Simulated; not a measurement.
# The complex O_N-Al_Si in Si3N4 (P6_3/m) at charge +1

Aim: the structure, spin and electronic states of O_N-Al_Si in Si3N4 (P6_3/m) with charge +1. The model is a cell of 126 host atoms with 1 N and 1 Si taken out and 1 O and 1 Al put in.

Main program and level: unnamed code; plane-wave PAW DFT, PBEsol; relaxation and single points of a defect supercell at fixed charge in a uniform background.

### 1. Set-up

The cell holds 126 atoms: 53 Si, 71 N, 1 Al and 1 O. Its edges and angles: a = 13.206 Å, b = 13.206 Å, c = 8.731 Å, α = 90.0°, β = 90.0°, γ = 120.0°. It derives from Si3N4 (space group P6_3/m). Nearest the centre at fractional (0.515, 0.384, 0.583): Al56 at 0.87 Å, O83 at 0.87 Å, N62 at 2.15 Å, N74 at 2.17 Å, N116 at 2.17 Å, Si101 at 2.33 Å, Si59 at 2.33 Å, Si44 at 2.92 Å. The cell carries charge +1.

Known beforehand: the electronic dielectric constant, (4.29, 4.29, 4.37), and the static one, (8.29, 8.29, 8.25), from a response run on this crystal (DFPT, PBEsol) at that run's own cell.

The cell's shortest repeat is 8.7 Å.

Spin is on, and the cell's moment is fixed at 1 μB.

### 2. Geometry, PBEsol

Each atom starts 0.05 Å or so off its site in a random direction: a symmetric start keeps its symmetry, and would miss off-centre moves and Jahn–Teller distortions. Forces are taken at one point at (¼, ¼, ¼). The cell holds 1 electron fewer than the neutral one, with a uniform background that keeps it neutral on the whole. The electron count is odd, so at least one spin is unpaired; this run locks the moment at 1 μB.

File qp1_M1.relax/input.yaml:

```yaml
crystal:
  lattice:
    - [11.43668588, 6.60297367, 0.0]
    - [-11.43668588, 6.60297367, 0.0]
    - [0.0, 0.0, 8.73076733]
  atoms:
    - { symbol: Si, position: [0.01950046, 0.80655545, 0.25] }
    - { symbol: Si, position: [0.3528338, 0.47322211, 0.25] }
    - { symbol: Si, position: [0.68616713, 0.13988878, 0.25] }
    - { symbol: Si, position: [0.21294502, 0.01950046, 0.08333333] }
    - { symbol: Si, position: [0.54627835, 0.68616713, 0.08333333] }
    - { symbol: Si, position: [0.87961168, 0.3528338, 0.08333333] }
    - { symbol: Si, position: [0.13988878, 0.45372165, 0.08333333] }
    - { symbol: Si, position: [0.47322211, 0.12038832, 0.08333333] }
    - { symbol: Si, position: [0.80655545, 0.78705498, 0.08333333] }
    - { symbol: Si, position: [0.19344455, 0.21294502, 0.25] }
    - { symbol: Si, position: [0.52677789, 0.87961168, 0.25] }
    - { symbol: Si, position: [0.86011122, 0.54627835, 0.25] }
    - { symbol: Si, position: [0.12038832, 0.6471662, 0.25] }
    - { symbol: Si, position: [0.45372165, 0.31383287, 0.25] }
    - { symbol: Si, position: [0.78705498, 0.98049954, 0.25] }
    - { symbol: Si, position: [0.31383287, 0.86011122, 0.08333333] }
    - { symbol: Si, position: [0.6471662, 0.52677789, 0.08333333] }
    - { symbol: Si, position: [0.98049954, 0.19344455, 0.08333333] }
    - { symbol: "N", position: [0.0, 0.66666667, 0.25] }
    - { symbol: "N", position: [0.33333333, 0.33333333, 0.25] }
    - { symbol: "N", position: [0.66666667, 0.0, 0.25] }
    - { symbol: "N", position: [0.0, 0.33333333, 0.08333333] }
    - { symbol: "N", position: [0.33333333, 0.0, 0.08333333] }
    - { symbol: "N", position: [0.66666667, 0.66666667, 0.08333333] }
    - { symbol: "N", position: [0.21345843, 0.45653274, 0.25] }
    - { symbol: "N", position: [0.54679176, 0.12319941, 0.25] }
    - { symbol: "N", position: [0.8801251, 0.78986608, 0.25] }
    - { symbol: "N", position: [0.09025902, 0.8801251, 0.08333333] }
    - { symbol: "N", position: [0.42359235, 0.54679176, 0.08333333] }
    - { symbol: "N", position: [0.75692569, 0.21345843, 0.08333333] }
    - { symbol: "N", position: [0.12319941, 0.57640765, 0.08333333] }
    - { symbol: "N", position: [0.45653274, 0.24307431, 0.08333333] }
    - { symbol: "N", position: [0.78986608, 0.90974098, 0.08333333] }
    - { symbol: "N", position: [0.21013392, 0.09025902, 0.25] }
    - { symbol: "N", position: [0.54346726, 0.75692569, 0.25] }
    - { symbol: "N", position: [0.87680059, 0.42359235, 0.25] }
    - { symbol: "N", position: [0.1198749, 0.21013392, 0.08333333] }
    - { symbol: "N", position: [0.45320824, 0.87680059, 0.08333333] }
    - { symbol: "N", position: [0.78654157, 0.54346726, 0.08333333] }
    - { symbol: "N", position: [0.24307431, 0.78654157, 0.25] }
    - { symbol: "N", position: [0.57640765, 0.45320824, 0.25] }
    - { symbol: "N", position: [0.90974098, 0.1198749, 0.25] }
    - { symbol: Si, position: [0.01950046, 0.80655545, 0.58333333] }
    - { symbol: Si, position: [0.3528338, 0.47322211, 0.58333333] }
    - { symbol: Si, position: [0.68616713, 0.13988878, 0.58333333] }
    - { symbol: Si, position: [0.21294502, 0.01950046, 0.41666667] }
    - { symbol: Si, position: [0.54627835, 0.68616713, 0.41666667] }
    - { symbol: Si, position: [0.87961168, 0.3528338, 0.41666667] }
    - { symbol: Si, position: [0.13988878, 0.45372165, 0.41666667] }
    - { symbol: Si, position: [0.47322211, 0.12038832, 0.41666667] }
    - { symbol: Si, position: [0.80655545, 0.78705498, 0.41666667] }
    - { symbol: Si, position: [0.19344455, 0.21294502, 0.58333333] }
    - { symbol: Si, position: [0.52677789, 0.87961168, 0.58333333] }
    - { symbol: Si, position: [0.86011122, 0.54627835, 0.58333333] }
    - { symbol: Si, position: [0.12038832, 0.6471662, 0.58333333] }
    - { symbol: Al, position: [0.45372165, 0.31383287, 0.58333333] }
    - { symbol: Si, position: [0.78705498, 0.98049954, 0.58333333] }
    - { symbol: Si, position: [0.31383287, 0.86011122, 0.41666667] }
    - { symbol: Si, position: [0.6471662, 0.52677789, 0.41666667] }
    - { symbol: Si, position: [0.98049954, 0.19344455, 0.41666667] }
    - { symbol: "N", position: [0.0, 0.66666667, 0.58333333] }
    - { symbol: "N", position: [0.33333333, 0.33333333, 0.58333333] }
    - { symbol: "N", position: [0.66666667, 0.0, 0.58333333] }
    - { symbol: "N", position: [0.0, 0.33333333, 0.41666667] }
    - { symbol: "N", position: [0.33333333, 0.0, 0.41666667] }
    - { symbol: "N", position: [0.66666667, 0.66666667, 0.41666667] }
    - { symbol: "N", position: [0.21345843, 0.45653274, 0.58333333] }
    - { symbol: "N", position: [0.54679176, 0.12319941, 0.58333333] }
    - { symbol: "N", position: [0.8801251, 0.78986608, 0.58333333] }
    - { symbol: "N", position: [0.09025902, 0.8801251, 0.41666667] }
    - { symbol: "N", position: [0.42359235, 0.54679176, 0.41666667] }
    - { symbol: "N", position: [0.75692569, 0.21345843, 0.41666667] }
    - { symbol: "N", position: [0.12319941, 0.57640765, 0.41666667] }
    - { symbol: "N", position: [0.45653274, 0.24307431, 0.41666667] }
    - { symbol: "N", position: [0.78986608, 0.90974098, 0.41666667] }
    - { symbol: "N", position: [0.21013392, 0.09025902, 0.58333333] }
    - { symbol: "N", position: [0.54346726, 0.75692569, 0.58333333] }
    - { symbol: "N", position: [0.87680059, 0.42359235, 0.58333333] }
    - { symbol: "N", position: [0.1198749, 0.21013392, 0.41666667] }
    - { symbol: "N", position: [0.45320824, 0.87680059, 0.41666667] }
    - { symbol: "N", position: [0.78654157, 0.54346726, 0.41666667] }
    - { symbol: "N", position: [0.24307431, 0.78654157, 0.58333333] }
    - { symbol: O, position: [0.57640765, 0.45320824, 0.58333333] }
    - { symbol: "N", position: [0.90974098, 0.1198749, 0.58333333] }
    - { symbol: Si, position: [0.01950046, 0.80655545, 0.91666667] }
    - { symbol: Si, position: [0.3528338, 0.47322211, 0.91666667] }
    - { symbol: Si, position: [0.68616713, 0.13988878, 0.91666667] }
    - { symbol: Si, position: [0.21294502, 0.01950046, 0.75] }
    - { symbol: Si, position: [0.54627835, 0.68616713, 0.75] }
    - { symbol: Si, position: [0.87961168, 0.3528338, 0.75] }
    - { symbol: Si, position: [0.13988878, 0.45372165, 0.75] }
    - { symbol: Si, position: [0.47322211, 0.12038832, 0.75] }
    - { symbol: Si, position: [0.80655545, 0.78705498, 0.75] }
    - { symbol: Si, position: [0.19344455, 0.21294502, 0.91666667] }
    - { symbol: Si, position: [0.52677789, 0.87961168, 0.91666667] }
    - { symbol: Si, position: [0.86011122, 0.54627835, 0.91666667] }
    - { symbol: Si, position: [0.12038832, 0.6471662, 0.91666667] }
    - { symbol: Si, position: [0.45372165, 0.31383287, 0.91666667] }
    - { symbol: Si, position: [0.78705498, 0.98049954, 0.91666667] }
    - { symbol: Si, position: [0.31383287, 0.86011122, 0.75] }
    - { symbol: Si, position: [0.6471662, 0.52677789, 0.75] }
    - { symbol: Si, position: [0.98049954, 0.19344455, 0.75] }
    - { symbol: "N", position: [0.0, 0.66666667, 0.91666667] }
    - { symbol: "N", position: [0.33333333, 0.33333333, 0.91666667] }
    - { symbol: "N", position: [0.66666667, 0.0, 0.91666667] }
    - { symbol: "N", position: [0.0, 0.33333333, 0.75] }
    - { symbol: "N", position: [0.33333333, 0.0, 0.75] }
    - { symbol: "N", position: [0.66666667, 0.66666667, 0.75] }
    - { symbol: "N", position: [0.21345843, 0.45653274, 0.91666667] }
    - { symbol: "N", position: [0.54679176, 0.12319941, 0.91666667] }
    - { symbol: "N", position: [0.8801251, 0.78986608, 0.91666667] }
    - { symbol: "N", position: [0.09025902, 0.8801251, 0.75] }
    - { symbol: "N", position: [0.42359235, 0.54679176, 0.75] }
    - { symbol: "N", position: [0.75692569, 0.21345843, 0.75] }
    - { symbol: "N", position: [0.12319941, 0.57640765, 0.75] }
    - { symbol: "N", position: [0.45653274, 0.24307431, 0.75] }
    - { symbol: "N", position: [0.78986608, 0.90974098, 0.75] }
    - { symbol: "N", position: [0.21013392, 0.09025902, 0.91666667] }
    - { symbol: "N", position: [0.54346726, 0.75692569, 0.91666667] }
    - { symbol: "N", position: [0.87680059, 0.42359235, 0.91666667] }
    - { symbol: "N", position: [0.1198749, 0.21013392, 0.75] }
    - { symbol: "N", position: [0.45320824, 0.87680059, 0.75] }
    - { symbol: "N", position: [0.78654157, 0.54346726, 0.75] }
    - { symbol: "N", position: [0.24307431, 0.78654157, 0.91666667] }
    - { symbol: "N", position: [0.57640765, 0.45320824, 0.91666667] }
    - { symbol: "N", position: [0.90974098, 0.1198749, 0.91666667] }
  host:
    repeats: [1, 1, 3]
    atoms:
      - { symbol: Si, position: [0.01950046, 0.80655545, 0.75] }
      - { symbol: Si, position: [0.3528338, 0.47322211, 0.75] }
      # ... 40 more atoms of the perfect host
total_charge: 1
basis:
  ecutwfc: 420
  xc_grid: 2
hamiltonian:
  xc: pbesol
  pseudopotentials: { kind: paw, paw: { folder: soft_1 }, xc_functional: pbe }
kpoints:
  mp_grid: { grid: [1, 1, 1], shift: [0.25, 0.25, 0.25] }
magnetization:
  spin_polarized: true
  initial_magnetization: 1
  spin_locking: { lock_magnetization: hard }
scf:
  occupations: { method: fixed }
  max_iter: 60
output:
  forces: true
  charged_corrections:
    epsilon: [4.29, 4.29, 4.37]
    static_epsilon: [8.29, 8.29, 8.25]
    defect_position: [0.515065, 0.383521, 0.583333]
relax:
  f_tol: 0.02
  max_steps: 80
  random_displacement: { amplitude: 0.05, seed: 6880 }
checkpoint:
  write: "../qp1_M1.relax.run"
  compress: false
  write_wavefunctions: true
  write_every: 100000
```

Launch:

```console
dft run input.yaml --threads 4 --pin off --max-ram 15073MiB --backend cpu --events-out ev --progress --plain --runs-dir out
```

Numbers of over 12 decimals in the logs are rounded to 6 here.

Log:

```text
[... repeated set-up lines and file paths are left out, and long positions are rounded to six places ...]
Engine: dft, aarch64-unknown-linux-gnu
Pseudopotentials: kind: paw
Pseudopotential: Si, paw, valence charge 4, recommended cutoff 420 eV (normal), soft_1/Si.paw
Pseudopotential: N, paw, valence charge 5, recommended cutoff 420 eV (normal), soft_1/N.paw
Pseudopotential: Al, paw, valence charge 3, recommended cutoff 420 eV (normal), soft_1/Al.paw
Pseudopotential: O, paw, valence charge 6, recommended cutoff 420 eV (normal), soft_1/O.paw
Functional definition: PBEsol
  exchange = pbesol_x
  correlation = pbesol_c
Crystal: 126 atoms, lattice volume = 1318.628 Å³
Basis set: ecut = 420 eV, 25805 PW (Γ), exchange–correlation on 180×180×120 points (8 copies of the dense FFT grid, shifted against one another)
Bands: 414, of which v1, the nominal top of the filled ones, is band 288 counted from 1 (287 counted from 0)
Symmetry: 1 space group operations
k-points: 1
Non-local potential: Si, projectors of the file, l = 0: 2, l = 1: 2, l = 2: 1
Non-local potential: N, projectors of the file, l = 0: 2, l = 1: 2, l = 2: 1
Non-local potential: Al, projectors of the file, l = 0: 2, l = 1: 2, l = 2: 1
Non-local potential: O, projectors of the file, l = 0: 2, l = 1: 2, l = 2: 1
PAW form: soft (Blöchl's): semilocal exchange-correlation on the pseudo side does not see the compensation charge
PAW frozen core: Si, regenerated for the run's functional, and the local potential with it (the file was generated under x = pbe(κ = 0.804, μ = 0.219515), c = pbe(β = 0.066725))
PAW frozen core: N, regenerated for the run's functional, and the local potential with it (the file was generated under x = pbe(κ = 0.804, μ = 0.219515), c = pbe(β = 0.066725))
PAW frozen core: Al, regenerated for the run's functional, and the local potential with it (the file was generated under x = pbe(κ = 0.804, μ = 0.219515), c = pbe(β = 0.066725))
PAW frozen core: O, regenerated for the run's functional, and the local potential with it (the file was generated under x = pbe(κ = 0.804, μ = 0.219515), c = pbe(β = 0.066725))
PAW one-centre angular grid: Si, 110 points (default); XC on 64 Gauss nodes
PAW one-centre angular grid: N, 110 points (default); XC on 64 Gauss nodes
PAW one-centre angular grid: Al, 110 points (default); XC on 64 Gauss nodes
PAW one-centre angular grid: O, 110 points (default); XC on 64 Gauss nodes
Initial density: superposition of atomic densities (chi_scale 0.1, normalization cell, long waves kept (reshape's long-wave potential 0.20 eV rms))
Starting moments: Σ|m| = 1 μB on 126 of 126 sites
Initial wavefunctions: pseudopotential atomic-orbital guess
Functional: x = pbesol(κ = 0.804, μ = 0.123457), c = pbesol(β = 0.046)
SCF iter   1: F=—  HF=-61152.602069 eV  |F-HF|=—  |Δ(HF+E_count)|=         —  Δρ=7.52e-2 (↑7.52e-2 ↓7.50e-2)  dr2=3.20e2  dr2_m=9.95e-2  M=1.000 μB ∫|m|=1.014 μB  β_m=0.30  ethr=3.10e-3  ⟨swp⟩=6.0  Hψ=3302  notcnv=0  defer=244
preconditioner: auto → Resta (q_TF=auto, 2.376 Å⁻¹)  ε∞=3.5  [insulator: Δε(μ)=0.122 eV  Ē_g=15.377 eV  n_scr=282 (ndim 8)  ℏωp=24.5 eV  f_vac=0.010  ε∞_Penn≈3.5]
spin=Collinear: Resta preconditioning applied to the charge; magnetization (m = ρ↑ − ρ↓) channel mixes plain (no charge-response kernel on spin).
SCF iter   2: F=—  HF=-61075.768822 eV  |F-HF|=—  |Δ(HF+E_count)|=    7.68e1  Δρ=3.82e-2 (↑3.82e-2 ↓3.79e-2)  dr2=7.98e1  dr2_m=2.54e-2  M=1.000 μB ∫|m|=1.034 μB  β_m=0.44  ethr=3.10e-3  ⟨swp⟩=3.0  Hψ=1433  notcnv=0  defer=246
SCF iter   3: F=—  HF=-61053.227839 eV  |F-HF|=—  |Δ(HF+E_count)|=    2.25e1  Δρ=1.51e-2 (↑1.43e-2 ↓1.51e-2)  dr2=7.06e0  dr2_m=5.73e-2  M=1.000 μB ∫|m|=1.082 μB  β_m=0.60  ethr=3.10e-3  ⟨swp⟩=4.5  Hψ=1184  notcnv=0  defer=245
[...]
SCF converged after 2 iterations
Magnetization: 1.0000 μB (288.0000 up, 287.0000 down)
Absolute magnetization: 1.0815 μB (∫|ρ↑−ρ↓|, with the PAW one-centre terms)
Spin contamination: 0.0006 ħ² per cell (⟨S²⟩ above its minimum at these occupations)
Per-site moments (μB) at R_I (Å): [(-2.2670698661712097e-5, 0.715397), (-8.022347873314921e-5, 0.718009), (-3.890565343494764e-5, 0.714531), [... 123 left out ...]
Free energy (F): -61057.281382 eV
Harris-Foulkes:  -61057.281382 eV  (|F-HF|=5.17e-9)
Internal energy: -61057.281382 eV  (E = F + TS)
E sigma→0 (E₀):  -61057.281382 eV
Fermi energy:    7.833634 (↑ 7.830780, ↓ 7.833634) eV
--- Per-component energies (eV) ---
  E_band       = 446.855267
  E_kinetic    = 11955.058752
  E_local      = -18426.608099  (includes V_loc(G=0)·N_el)
  E_nonlocal   = 3677.318229
  E_hartree    = 6489.324070
  E_xc         = -7356.773316
  E_vxc        = -8115.177248  (∫ρ·V_xc dr)
  E_paw        = -35787.310299  (= ΣΔE_a)
  E_vpaw       = -1622.449775  (= ΣTr[D̂ρ^β])
  E_aug_tail   = 0.064435  (compensation charges beyond the density's cutoff)
  E_ewald      = -21612.077313
  E_core_change = 3.722160  (= ΣΔE_core)
  E_smearing   = -0.000000  (= −TS)
  E_closure    = -0.000000  (closes the sum)
  E_deformation_potential = 16.268047  (in the stress; not in F)
  Σ components = -61057.281382   (vs F -61057.281382, Δ=0.00e0)
--- Forces (eV/Å), atoms counted from 1 ---
  atom   1  Si    -0.00206593    -0.00069568    -0.00000337
  atom   2  Si    -0.00116611     0.00193156    -0.00255500
  [... 41 atoms left out ...]
  atom  44  Si    -0.00640303     0.00650209     0.00099701
  [... 11 atoms left out ...]
  atom  56  Al    -0.00287734    -0.00542054     0.00526659
  [... 2 atoms left out ...]
  atom  59  Si    -0.00091639     0.00854191    -0.00530028
  [... 2 atoms left out ...]
  atom  62  N     -0.00162832     0.00170587    -0.00195396
  [... 11 atoms left out ...]
  atom  74  N     -0.01489445     0.00477149     0.01050902
  [... 8 atoms left out ...]
  atom  83  O      0.00112959    -0.01501859     0.00547230
  [... 14 atoms left out ...]
  atom  98  Si     0.00003514     0.00221816    -0.00461879
  [... 2 atoms left out ...]
  atom 101  Si     0.00070848     0.00669843     0.00673564
  [... 14 atoms left out ...]
  atom 116  N     -0.00695417     0.00663812     0.01509308
  [... 8 atoms left out ...]
  atom 125  N      0.00002044    -0.00323186     0.00205602
  [... 1 atom left out ...]
  max |Σ_I F_I| component: 6.20e-5 eV/Å
--- Charged-cell corrections in eV (Makov–Payne, q = +1.000 e, ε = [8.290, 8.290, 8.250]) ---
  F (periodic)     = -61057.281382  (uncorrected; the corrections below are reported, never added to it)
  E_corr1          = +0.218289  (monopole, q²α_M/2ε̄L, of the cell on which ε is isotropic)
  F Makov-Payne    = -61057.063093  (F + E_corr1; no measured alignment; for a localised charge, not one spread in a band: unchecked)
  no potential alignment in this run, which stands beside a crystal: run the host's input off dft write-host-input, and read the two finished runs by dft place-levels (neither reads a slab, a wire or a sheet, whose cell leaves a vacuum)
--- Band table (eV) ---
  k-point 0 ↑: bands = ["-12.7651", "-9.8323", "-9.6795", "-9.6201", [... 406 left out ...] "17.1525", "17.1755", "17.1870", "17.2079"]
  k-point 0 ↓: bands = ["-12.7649", "-9.8226", "-9.6691", "-9.6059", [... 406 left out ...] "17.1582", "17.1805", "17.1930", "17.2132"]
--- Relaxed structure (7 steps of the walk, 7 accepted, 0 SCFs on fresh bases) ---
  F+E_penalty+E_count = -61057.28138230 eV   max|allowed force component| = 1.509e-2 eV/Å
  atoms:
    - { symbol: Si, position: [0.019720, 0.807125, 0.250070] }
    - { symbol: Si, position: [0.353097, 0.473325, 0.250383] }
    [... 41 atoms left out ...]
    - { symbol: Si, position: [0.349981, 0.475256, 0.583237] }
    [... 11 atoms left out ...]
    - { symbol: Al, position: [0.449569, 0.307675, 0.582750] }
    [... 2 atoms left out ...]
    - { symbol: Si, position: [0.650660, 0.530836, 0.412041] }
    [... 2 atoms left out ...]
    - { symbol: N, position: [0.328650, 0.336512, 0.583210] }
    [... 11 atoms left out ...]
    - { symbol: N, position: [0.460875, 0.241649, 0.407511] }
    [... 8 atoms left out ...]
    - { symbol: O, position: [0.584096, 0.460971, 0.582862] }
    [... 14 atoms left out ...]
    - { symbol: Si, position: [0.455132, 0.312630, 0.916604] }
    [... 2 atoms left out ...]
    - { symbol: Si, position: [0.650684, 0.530866, 0.753692] }
    [... 14 atoms left out ...]
    - { symbol: N, position: [0.460785, 0.241670, 0.758079] }
    [... 8 atoms left out ...]
    - { symbol: N, position: [0.575983, 0.454711, 0.914960] }
    [... 1 atom left out ...]
```

The job ended after 7.4 min (4 threads of Arm Neoverse V2, shared host; peak memory 5.6 GiB).

Step by step:

```
step  energy less that of the first step (eV)  largest force component (eV/Å)
   1                                   0.0000                          3.5423
   2                                  -3.4007                          2.0801
   3                                  -5.1657                          0.1721
   4                                  -5.1759                          0.0608
   5                                  -5.1766                          0.0573
   6                                  -5.1769                          0.0151
   7                                  -5.1769                          0.0151
```

The atoms that moved most (Å, from the sites as typed, ahead of the random displacement, the mean shift of all atoms taken out):

```csv
atom,dx,dy,dz,length
N74,0.064,0.017,-0.078,0.103
O83,-0.002,0.100,-0.002,0.100
N116,0.063,0.016,0.072,0.097
N62,-0.091,-0.012,0.001,0.092
Al56,0.021,-0.070,-0.003,0.074
N67,-0.060,0.017,0.002,0.062
Si59,-0.008,0.047,-0.039,0.062
Si101,-0.008,0.048,0.034,0.059
```

The largest force component ends at 0.0151 eV/Å, within the tolerance of 0.02 eV/Å. The energy fell by 5.18 eV, counted from the randomly displaced start.

The atoms nearest to the centre after the run:

```
 atom  distance (Å)
 Al56         0.941
  O83         0.972
  N62         2.218
 N116         2.238
  N74         2.245
Si101         2.392
 Si59         2.397
 Si44         2.977
 N125         3.026
  N41         3.034
```

[end of part 1 of 2]

[Logs are printed without paths, hosts, clocks, repeated set-up lines and the standing remarks that a program may print on its own settings, such as how far it seeks lower states.]

[Hosts, paths, dates, database ids (printed as entryN), source tags and the programs' standing remarks are cut or masked in the printed files.]

[A defect's name tells the site on which it was built; relaxed atoms can leave that site.]

[For some hosts the program warned that the k-mesh of the response run may be too coarse for force constants and the static dielectric constant; such warnings are not shown here.]
